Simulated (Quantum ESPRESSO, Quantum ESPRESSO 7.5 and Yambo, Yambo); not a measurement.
# A GW chain in Yambo: NaYS2 (R-3m)

How does a plane-wave GW calculation on NaYS2 (R-3m) run from the first input to the gap?

Program: Quantum ESPRESSO 7.5 and Yambo 5.3.0. Level of theory: LDA and many-body steps on it, plane waves. Results are calculated unless marked as measured.

## 1. The structure

Symmetry: R-3m, No. 166, trigonal system. Conventional cell: a = 3.960 Å, b = 3.960 Å, c = 19.867 Å, α = 90.00°, β = 90.00°, γ = 120.00°. Na has 6 S at 2.91 Å nearest. Nearest to Y lie 6 S at 2.74 Å. S has 3 Y at 2.74 Å and 3 Na at 2.91 Å nearest. Farther neighbours and most contacts between anions are not listed.

The cell and positions come from the Crystallography Open Database and are kept as given unless a step says otherwise.

## 2. Ground state

This step: Quantum ESPRESSO 7.5; DFT, LDA, plane waves, norm-conserving pseudopotentials.

The ground-state density comes first.

Contents of pw.in:

```
&control
  calculation = 'scf'
  prefix = 'x'
  outdir = 'o'
  pseudo_dir = 'pseudo'
/
&system
  ibrav = 0
  nat = 4
  ntyp = 3
  ecutwfc = 76.0
  nbnd = 22
  force_symmorphic = .true.
/
&electrons
  conv_thr = 1e-10
  electron_maxstep = 80
  mixing_beta = 0.5
/
ATOMIC_SPECIES
  Na 22.99 Na.upf
  Y 88.906 Y.upf
  S 32.06 S.upf
CELL_PARAMETERS angstrom
  1.9802000000 1.1432690030 6.6223333333
  -1.9802000000 1.1432690030 6.6223333333
  -0.0000000000 -2.2865380061 6.6223333333
ATOMIC_POSITIONS crystal
  Na 0.0000000000 0.0000000000 0.0000000000
  Y 0.5000000000 0.5000000000 0.5000000000
  S 0.2426000000 0.2426000000 0.2426000000
  S 0.7574000000 0.7574000000 0.7574000000
K_POINTS automatic
  6 6 6 0 0 0
```

Command:

```console
$ OMP_NUM_THREADS=1 mpirun -n 4 pw.x -nk 4 -in pw.in > pw.out
```

The program printed:

```text
Program PWSCF v.7.5 starts

     This program is part of the open-source Quantum ESPRESSO suite
     for quantum simulation of materials; please cite
         "P. Giannozzi et al., J. Phys.:Condens. Matter 21 395502 (2009);
         "P. Giannozzi et al., J. Phys.:Condens. Matter 29 465901 (2017);
         "P. Giannozzi et al., J. Chem. Phys. 152 154105 (2020);
     in publications or presentations arising from this work. More details at
     Message from routine setup:
     using ibrav=0 with symmetry is DISCOURAGED, use correct ibrav instead

     G-vector sticks info

     bravais-lattice index     =            0
     lattice parameter (alat)  =      13.2394  a.u.
     unit-cell volume          =     607.0387 (a.u.)^3
     number of atoms/cell      =            4
     number of atomic types    =            3
     number of electrons       =        32.00
     number of Kohn-Sham states=           22
     kinetic-energy cutoff     =      76.0000  Ry
     charge density cutoff     =     304.0000  Ry
     scf convergence threshold =      1.0E-10
     mixing beta               =       0.5000
     number of iterations used =            8  plain     mixing
     Exchange-correlation= SLA  PW   NOGX NOGC
                           (   1   4   0   0   0   0   0)

     celldm(1)=  13.239356  celldm(2)=   0.000000  celldm(3)=   0.000000
     celldm(4)=   0.000000  celldm(5)=   0.000000  celldm(6)=   0.000000

     crystal axes: (cart. coord. in units of alat)
               a(1) = (   0.282645   0.163185   0.945242 )
               a(2) = (  -0.282645   0.163185   0.945242 )
               a(3) = (  -0.000000  -0.326370   0.945242 )

     reciprocal axes: (cart. coord. in units 2 pi/alat)
               b(1) = (  1.769005  1.021335  0.352643 )
               b(2) = ( -1.769005  1.021335  0.352643 )
               b(3) = (  0.000000 -2.042671  0.352643 )
     Pseudo is Norm-conserving, Zval =  9.0
     Generated using ONCVPSP code by D. R. Hamann
     Using radial grid of 1968 points,  4 beta functions with:
     Pseudo is Norm-conserving + core correction, Zval = 11.0
     Generated using ONCVPSP code by D. R. Hamann
     Using radial grid of 1724 points,  6 beta functions with:
     Pseudo is Norm-conserving + core correction, Zval =  6.0
     Generated using ONCVPSP code by D. R. Hamann
     Using radial grid of 1132 points,  6 beta functions with:
     Na                9.00    22.99000     Na( 1.00)
     Y                11.00    88.90600     Y ( 1.00)
     S                 6.00    32.06000     S ( 1.00)

     12 Sym. Ops., with inversion, found

   Cartesian axes

     site n.     atom                  positions (alat units)
         1        Na     tau(   1) = (   0.0000000   0.0000000   0.0000000  )
         2        Y      tau(   2) = (   0.0000000  -0.0000000   1.4178631  )
         3        S      tau(   3) = (   0.0000000  -0.0000000   0.6879472  )
         4        S      tau(   4) = (   0.0000000  -0.0000000   2.1477790  )

     number of k points=    32
                       cart. coord. in units 2pi/alat
        k(    1) = (   0.0000000   0.0000000   0.0000000), wk =   0.0092593
        k(    2) = (   0.0000000  -0.3404451   0.0587739), wk =   0.0555556
        k(    3) = (   0.0000000  -0.6808902   0.1175478), wk =   0.0555556
        k(    4) = (   0.0000000   1.0213353  -0.1763217), wk =   0.0277778
        k(    5) = (  -0.2948341  -0.1702225   0.1175478), wk =   0.0555556
        k(    6) = (  -0.2948341  -0.5106676   0.1763217), wk =   0.1111111
        k(    7) = (  -0.2948341   1.1915578  -0.1175478), wk =   0.1111111
        k(    8) = (  -0.2948341   0.8511127  -0.0587739), wk =   0.1111111
        k(    9) = (  -0.2948341   0.5106676   0.0000000), wk =   0.0555556
        k(   10) = (  -0.5896682  -0.3404451   0.2350956), wk =   0.0555556
     [... 20 further rows ...]
        k(   31) = (   1.4741705   0.5106676  -0.1763217), wk =   0.0555556
        k(   32) = (   0.0000000   0.0000000  -0.5289650), wk =   0.0092593

     Dense  grid:    54279 G-vectors     FFT dimensions: (  75,  75,  75)

     Initial potential from superposition of free atoms

     starting charge      31.9906, renormalised to      32.0000
     Starting wfcs are   23 randomized atomic wfcs

     per-process dynamical memory:    81.9 Mb

     Self-consistent Calculation

     iteration #  1     ecut=    76.00 Ry     beta= 0.50

     Threshold (ethr) on eigenvalues was too large:
     Diagonalizing with lowered threshold

     total energy              =    -217.68667121 Ry
     estimated scf accuracy    <       0.21089029 Ry

     iteration #  2     ecut=    76.00 Ry     beta= 0.50

     total energy              =    -217.73470480 Ry
     estimated scf accuracy    <       0.01934448 Ry

     iteration #  3     ecut=    76.00 Ry     beta= 0.50

     total energy              =    -217.73786976 Ry
     estimated scf accuracy    <       0.00494329 Ry

     iteration #  4     ecut=    76.00 Ry     beta= 0.50

     total energy              =    -217.73855427 Ry
     estimated scf accuracy    <       0.00081380 Ry

     iteration #  5     ecut=    76.00 Ry     beta= 0.50

     total energy              =    -217.73858159 Ry
     estimated scf accuracy    <       0.00002769 Ry

     iteration #  6     ecut=    76.00 Ry     beta= 0.50

     total energy              =    -217.73858779 Ry
     estimated scf accuracy    <       0.00000116 Ry

     iteration #  7     ecut=    76.00 Ry     beta= 0.50

     total energy              =    -217.73858817 Ry
     estimated scf accuracy    <       0.00000040 Ry

     iteration #  8     ecut=    76.00 Ry     beta= 0.50

     total energy              =    -217.73858823 Ry
     estimated scf accuracy    <       0.00000003 Ry

     iteration #  9     ecut=    76.00 Ry     beta= 0.50

     total energy              =    -217.73858823 Ry
     estimated scf accuracy    <          1.4E-09 Ry

     iteration # 10     ecut=    76.00 Ry     beta= 0.50

     End of self-consistent calculation

          k = 0.0000 0.0000 0.0000 (  6809 PWs)   bands (ev):

   -44.3151 -35.7602 -16.8296 -16.8187 -16.8187 -15.8906 -15.7282 -15.7282
    -6.0137  -5.0528   2.1255   3.8737   3.8737   5.3433   5.4986   5.4986
     8.8520   8.8520   9.2726   9.3799  11.2361  11.2365

          k = 0.0000-0.3404 0.0588 (  6803 PWs)   bands (ev):

   -44.3149 -35.7566 -16.8280 -16.8235 -16.8198 -15.8757 -15.7918 -15.7409
    -5.8110  -5.0963   2.4395   3.5428   3.9450   4.4370   5.1958   5.3563
     8.6468   9.3777   9.4659  10.2255  10.8147  11.2150

          k = 0.0000-0.6809 0.1175 (  6802 PWs)   bands (ev):

   -44.3146 -35.7494 -16.8332 -16.8248 -16.8220 -15.9169 -15.8434 -15.7663
    -5.4397  -5.1148   2.8087   3.1739   3.4899   3.9882   4.7576   4.8601
     8.2520  10.2370  10.2470  10.7245  11.4807  11.8950

          k = 0.0000 1.0213-0.1763 (  6788 PWs)   bands (ev):

     [... further k-points ...]

     highest occupied, lowest unoccupied level (ev):     5.4986    7.6017

!    total energy              =    -217.73858823 Ry
     estimated scf accuracy    <          7.9E-11 Ry

     The total energy is the sum of the following terms:
     one-electron contribution =     -89.61129684 Ry
     hartree contribution      =      54.61735403 Ry
     xc contribution           =     -42.00984355 Ry
     ewald contribution        =    -140.73480188 Ry

     convergence has been achieved in  10 iterations

     XML data file, charge density, pseudopotentials, collected wavefunctions

=------------------------------------------------------------------------------=
   JOB DONE.
=------------------------------------------------------------------------------=
```

It took 63 s on 4 MPI ranks of Arm Neoverse V1, shared host; peak memory 0.48 GiB; 4.2 min of CPU time.

This step gave:

| Quantity | Value |
| --- | --- |
| total energy | -2962.4844 eV |
| gap | 2.103 eV |
| k of the valence top | 0, 0, 0 |
| k of the conduction bottom | 0, -0.5, -0.5 |
| least direct gap | 2.926 eV |

The gap is indirect, with the least direct gap 0.82 eV higher.

## 3. Bands along the symmetry lines

Levels along a band path, at the cheap level, show where the edges lie and whether the meshes to come will hold them.

Contents of pw.in:

```
&control
  calculation = 'bands'
  prefix = 'x'
  outdir = 'o'
  pseudo_dir = 'pseudo'
/
&system
  ibrav = 0
  nat = 4
  ntyp = 3
  ecutwfc = 76.0
  nbnd = 22
  force_symmorphic = .true.
/
&electrons
  conv_thr = 1e-9
  electron_maxstep = 80
  diago_full_acc = .true.
  diago_thr_init = 5e-6
/
ATOMIC_SPECIES
  Na 22.99 Na.upf
  Y 88.906 Y.upf
  S 32.06 S.upf
CELL_PARAMETERS angstrom
  1.9802000000 1.1432690030 6.6223333333
  -1.9802000000 1.1432690030 6.6223333333
  -0.0000000000 -2.2865380061 6.6223333333
ATOMIC_POSITIONS crystal
  Na 0.0000000000 0.0000000000 0.0000000000
  Y 0.5000000000 0.5000000000 0.5000000000
  S 0.2426000000 0.2426000000 0.2426000000
  S 0.7574000000 0.7574000000 0.7574000000
K_POINTS crystal
  59
  0.00000000 0.00000000 0.00000000 1
  0.06250000 0.06250000 0.06250000 1
  0.12500000 0.12500000 0.12500000 1
  0.18750000 0.18750000 0.18750000 1
  0.25000000 0.25000000 0.25000000 1
  0.31250000 0.31250000 0.31250000 1
  0.37500000 0.37500000 0.37500000 1
  0.43750000 0.43750000 0.43750000 1
  0.50000000 0.50000000 0.50000000 1
  0.53918300 0.46081700 0.50000000 1
  0.57836600 0.42163400 0.50000000 1
  0.61754900 0.38245100 0.50000000 1
  0.65673200 0.34326800 0.50000000 1
  0.69591499 0.30408501 0.50000000 1
  0.73509799 0.26490201 0.50000000 1
  0.77428099 0.22571901 0.50000000 1
  0.81346399 0.18653601 0.50000000 1
  0.50000000 -0.18653601 0.18653601 1
  0.50000000 -0.16321901 0.16321901 1
  0.50000000 -0.13990201 0.13990201 1
  0.50000000 -0.11658501 0.11658501 1
  0.50000000 -0.09326801 0.09326801 1
  0.50000000 -0.06995100 0.06995100 1
  0.50000000 -0.04663400 0.04663400 1
  0.50000000 -0.02331700 0.02331700 1
  0.50000000 0.00000000 0.00000000 1
  0.43750000 0.00000000 0.00000000 1
  0.37500000 0.00000000 0.00000000 1
  0.31250000 0.00000000 0.00000000 1
  0.25000000 0.00000000 0.00000000 1
  0.18750000 0.00000000 0.00000000 1
  0.12500000 0.00000000 0.00000000 1
  0.06250000 0.00000000 0.00000000 1
  0.00000000 0.00000000 0.00000000 1
  0.04290850 -0.04290850 0.00000000 1
  0.08581700 -0.08581700 0.00000000 1
  0.12872550 -0.12872550 0.00000000 1
  0.17163401 -0.17163401 0.00000000 1
  0.21454251 -0.21454251 0.00000000 1
  0.25745101 -0.25745101 0.00000000 1
  0.30035951 -0.30035951 0.00000000 1
  0.34326801 -0.34326801 -0.00000000 1
  0.65673199 0.00000000 0.34326801 1
  0.63714049 0.00000000 0.36285951 1
  0.61754899 0.00000000 0.38245101 1
  0.59795749 0.00000000 0.40204251 1
  0.57836599 0.00000000 0.42163401 1
  0.55877450 0.00000000 0.44122550 1
  0.53918300 0.00000000 0.46081700 1
  0.51959150 0.00000000 0.48040850 1
  0.50000000 0.00000000 0.50000000 1
  0.43750000 0.00000000 0.43750000 1
  0.37500000 0.00000000 0.37500000 1
  0.31250000 0.00000000 0.31250000 1
  0.25000000 0.00000000 0.25000000 1
  0.18750000 0.00000000 0.18750000 1
  0.12500000 0.00000000 0.12500000 1
  0.06250000 0.00000000 0.06250000 1
  0.00000000 0.00000000 0.00000000 1
```

The program printed:

```text
[banner, memory and clock lines left out]
Program PWSCF v.7.5 starts

     Atomic positions and unit cell read from directory:
     o/x.save/

     Message from routine setup:
     using ibrav=0 with symmetry is DISCOURAGED, use correct ibrav instead

     G-vector sticks info

     bravais-lattice index     =            0
     lattice parameter (alat)  =      13.2394  a.u.
     unit-cell volume          =     607.0387 (a.u.)^3
     number of atoms/cell      =            4
     number of atomic types    =            3
     number of electrons       =        32.00
     number of Kohn-Sham states=           22
     kinetic-energy cutoff     =      76.0000  Ry
     charge density cutoff     =     304.0000  Ry
     Exchange-correlation= SLA  PW   NOGX NOGC
                           (   1   4   0   0   0   0   0)

     celldm(1)=  13.239356  celldm(2)=   0.000000  celldm(3)=   0.000000
     celldm(4)=   0.000000  celldm(5)=   0.000000  celldm(6)=   0.000000

     crystal axes: (cart. coord. in units of alat)
               a(1) = (   0.282645   0.163185   0.945242 )
               a(2) = (  -0.282645   0.163185   0.945242 )
               a(3) = (  -0.000000  -0.326370   0.945242 )

     reciprocal axes: (cart. coord. in units 2 pi/alat)
               b(1) = (  1.769005  1.021335  0.352643 )
               b(2) = ( -1.769005  1.021335  0.352643 )
               b(3) = (  0.000000 -2.042671  0.352643 )
     Pseudo is Norm-conserving, Zval =  9.0
     Generated using ONCVPSP code by D. R. Hamann
     Using radial grid of 1968 points,  4 beta functions with:
     Pseudo is Norm-conserving + core correction, Zval = 11.0
     Generated using ONCVPSP code by D. R. Hamann
     Using radial grid of 1724 points,  6 beta functions with:
     Pseudo is Norm-conserving + core correction, Zval =  6.0
     Generated using ONCVPSP code by D. R. Hamann
     Using radial grid of 1132 points,  6 beta functions with:
     Na                9.00    22.99000     Na( 1.00)
     Y                11.00    88.90600     Y ( 1.00)
     S                 6.00    32.06000     S ( 1.00)

     12 Sym. Ops., with inversion, found

   Cartesian axes

     site n.     atom                  positions (alat units)
         1        Na     tau(   1) = (   0.0000000   0.0000000   0.0000000  )
         2        Y      tau(   2) = (   0.0000000  -0.0000000   1.4178631  )
         3        S      tau(   3) = (   0.0000000  -0.0000000   0.6879472  )
         4        S      tau(   4) = (   0.0000000  -0.0000000   2.1477790  )

     number of k points=    59
                       cart. coord. in units 2pi/alat
        k(    1) = (   0.0000000   0.0000000   0.0000000), wk =   0.0338983
        k(    2) = (   0.0000000   0.0000000   0.0661206), wk =   0.0338983
        k(    3) = (   0.0000000   0.0000000   0.1322413), wk =   0.0338983
[...]
[... 47 further rows ...]
        k(   58) = (   0.1105628  -0.0638335   0.0440804), wk =   0.0338983
        k(   59) = (   0.0000000   0.0000000   0.0000000), wk =   0.0338983

     Dense  grid:    54279 G-vectors     FFT dimensions: (  75,  75,  75)

     The potential is recalculated from file :
     o/x.save/charge-density

     Starting wfcs are   23 randomized atomic wfcs

     Band Structure Calculation

     End of band structure calculation

          k = 0.0000 0.0000 0.0000 (  6809 PWs)   bands (ev):

   -44.3151 -35.7603 -16.8296 -16.8187 -16.8187 -15.8907 -15.7282 -15.7282
    -6.0137  -5.0527   2.1255   3.8738   3.8738   5.3433   5.4987   5.4987
     8.8520   8.8521   9.2726   9.3800  11.2363  11.2365

          k = 0.0000 0.0000 0.0661 (  6821 PWs)   bands (ev):

   -44.3151 -35.7603 -16.8296 -16.8188 -16.8187 -15.8908 -15.7282 -15.7282
[...]
8.8538   8.8538   9.2837   9.4162  10.7905  11.2395

          k = 0.0000 0.0000 0.1322 (  6824 PWs)   bands (ev):

[...]
8.8586   8.8586   9.2685   9.5671  10.8287  11.2482

          k = 0.0000-0.0000 0.1984 (  6818 PWs)   bands (ev):

[...]
k =-0.0000 0.0000 0.3306 (  6785 PWs)   bands (ev):

[...]
k = 0.0000-0.0000 0.3967 (  6778 PWs)   bands (ev):

[...]
k =-0.0000-0.0000 0.4628 (  6796 PWs)   bands (ev):

[...]
k = 1.2145-0.0609 0.1763 (  6764 PWs)   bands (ev):

[...]
k = 0.0000 0.0000 0.0000 (  6809 PWs)   bands (ev):

[...]
k = 0.6072-0.0000-0.0000 (  6791 PWs)   bands (ev):

[...]
k = 0.9109 0.0000-0.0000 (  6792 PWs)   bands (ev):

[...]
k = 1.0627 0.0000-0.0000 (  6768 PWs)   bands (ev):

[...]
k = 1.2145 0.0000-0.0000 (  6768 PWs)   bands (ev):

[...]
k = 0.2211-0.1277 0.0882 (  6793 PWs)   bands (ev):

[...]
k = 0.1106-0.0638 0.0441 (  6816 PWs)   bands (ev):

[...]
8.8327   8.9338   9.2996   9.5872  10.6396  11.2092

          k = 0.0000 0.0000 0.0000 (  6809 PWs)   bands (ev):

   -44.3151 -35.7603 -16.8296 -16.8187 -16.8187 -15.8907 -15.7282 -15.7282
    -6.0137  -5.0527   2.1255   3.8738   3.8738   5.3433   5.4987   5.4987
     8.8520   8.8520   9.2726   9.3799  10.7768  11.2365

     XML data file, pseudopotentials, collected wavefunctions
```

The job ended after 36 s (4 MPI ranks; peak memory 0.36 GiB; 2.4 min of CPU time).

Numbers from this step:

| Item | Value |
| --- | --- |
| gap | 2.103 eV |
| k of the valence top | 0, 0, 0 |
| k of the conduction bottom | 0.5, 0, 0.5 |
| least direct gap | 2.926 eV |

The gap is 2.103 eV, as in the run before at this level.

Electronic bands along the path, in eV, zero at the top of the highest filled band:

```
     point  band 13  band 14  band 15  band 16  band 17  band 18  band 19  band 20
         Γ    -1.62    -0.16     0.00     0.00     3.35     3.35     3.77     3.88
   halfway    -1.60    -0.79    -0.05    -0.05     3.38     3.38     3.68     4.63
         T    -1.57    -1.57    -0.11    -0.11     3.39     3.39     3.57     5.46
   halfway    -1.60    -1.25    -0.99    -0.47     3.18     3.35     4.88     4.91
        H2    -2.15    -1.66    -1.26    -0.96     3.61     4.07     4.64     5.69
jump to H0    -2.15    -1.66    -1.26    -0.96     3.61     4.07     4.64     5.69
   halfway    -1.87    -1.36    -1.32    -1.26     3.34     4.58     4.84     5.32
         L    -1.89    -1.56    -1.13    -0.69     2.60     5.11     5.18     6.02
   halfway    -1.82    -1.51    -0.51    -0.37     2.94     4.27     4.32     4.98
         Γ    -1.62    -0.16     0.00     0.00     3.35     3.35     3.77     3.88
   halfway    -2.16    -1.45    -0.93    -0.50     3.59     3.63     4.75     4.97
        S0    -2.29    -1.61    -1.30    -1.00     3.64     4.33     4.39     5.62
jump to S2    -2.29    -1.61    -1.30    -1.00     3.64     4.33     4.39     5.62
   halfway    -1.65    -1.46    -1.25    -0.79     2.66     4.56     4.83     5.88
         F    -1.46    -1.29    -0.87    -0.82     2.10     5.07     5.07     5.20
   halfway    -1.77    -1.49    -0.52    -0.35     2.88     4.09     4.27     5.50
         Γ    -1.62    -0.16     0.00     0.00     3.35     3.35     3.77     3.88
```

[end of part 1 of 3]

[Paths, hosts, dates, memory and timing lines, banners, echoed tables and standing remarks are left out of the program output.]

[Logs are printed without paths, hosts, clocks, repeated set-up lines and the standing remarks that a program may print on its own settings, such as how far it seeks lower states.]

[Runs of the session that timed out or met a known fault of the program may be left out.]

[Hosts, paths, dates, database ids (printed as entryN), source tags and the programs' standing remarks are cut or masked in the printed files.]
